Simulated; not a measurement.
## Ru (P6_3/mmc, 2 atoms in the cell): energy less the reference against volume, fitted and tested on a withheld row

System: Ru (P6_3/mmc, 2 atoms in the cell), 2 Ru in the cell. From the study “Phonons of Ru (P6_3/mmc, 2 atoms in the cell) against volume”.

Method: DFT LDA, scalar-relativistic, plane waves, PAW; PAW set soft_1. Settings shared by all rows: cutoff 420 eV. The PAW files were made for PBE; the program adapts parts of them to the functional of the run, but their partial waves stay those of PBE, an approximation that was not tested in this session. Only the zone centre was solved, so an instability at another wavevector cannot show here.

Each row is one cell with its response, relaxed at fixed volume as far as symmetry leaves anything free; energies are extrapolated to zero smearing, and E0 is that at rest; shape and atoms are relaxed in each cell where symmetry leaves them free; all runs use 18×18×12 k points and Methfessel-Paxton smearing of 0.2 eV.

The table, with one value held back:

| volume (Å³/atom) | energy less the reference (meV/atom) |
| --- | --- |
| 11.778 | 183.3 |
| 12.04 | 112.5 |
| 12.302 | 60.8 |
| 12.563 | 25.9 |
| 12.825 | 6.2 |
| 12.956 | 1.5 |
| 13.087 | 0.0 |
| 13.349 | 5.8 |
| 13.61 | ? |
| 13.872 | 48.2 |

Q: Choose a law, fit it, and give the withheld energy less the reference (volume = 13.61 Å³/atom).

**Law.** Energy against volume follows the Birch–Murnaghan form, which is a polynomial in the Eulerian strain: third order, a cubic in t = (V/12.956)^(−2/3) − 1. In symbols, E = c0 + c1 t + c2 t² + c3 t³, with energy less the reference in meV/atom.

**Fit.** Least squares on 9 rows gives c0 = 1.5166, c1 = 460.089, c2 = 34430.6 and c3 = 12002.

```csv
volume (Å³/atom),t,computed,fit,computed − fit
11.778,0.065613,183.3,183.32,-0.02
12.04,0.050098,112.5,112.49,0.01
12.302,0.035135,60.8,60.70,0.10
12.563,0.020748,25.9,25.99,-0.09
12.825,0.0067981,6.2,6.24,-0.04
12.956,0,1.5,1.52,-0.02
13.087,-0.0066845,0.0,-0.02,0.02
13.349,-0.019725,5.8,5.74,0.06
13.872,-0.044521,48.2,48.22,-0.02
```

The slope vanishes at t = -0.006705, so the minimum lies at V = 12.956 × (1 + t)^(−3/2) = 13.09 Å³/atom. There B = V d²E/dV² = (4/9)(1 + t)² (d²E/dt²) / V = 367 GPa.

**Prediction.** At volume = 13.61 Å³/atom, t = -0.032297, so the law predicts 22.17 meV/atom. The computed value is 22.2 meV/atom, within one unit of its last digit of the prediction. The row lies between fitted rows, so this is an interpolation. The miss is of the size of the rounding of the printed values.

Wall times in the study that this comes from, which may hold more runs than are used here (LDA, Ru, 2 atoms, cutoff 420 eV), all on 4 threads of AMD EPYC 9B45 (Zen 5), shared host:

| run | k-mesh | runs | wall time |
| --- | --- | --- | --- |
| cell relaxation | 9×9×6 | 1 | 0.9 s |
| cell relaxation | 18×18×10 | 1 | 2.3 s |
| cell relaxation | 18×18×12 | 10 | 2.2 to 3.4 s each |
| DFPT phonons | 18×18×12 | 10 | 8.8 to 9.8 s each |

[Logs are printed without paths, hosts, clocks, repeated set-up lines and the standing remarks that a program may print on its own settings, such as how far it seeks lower states.]

[Hosts, paths, dates, database ids (printed as entryN), source tags and the programs' standing remarks are cut or masked in the printed files.]
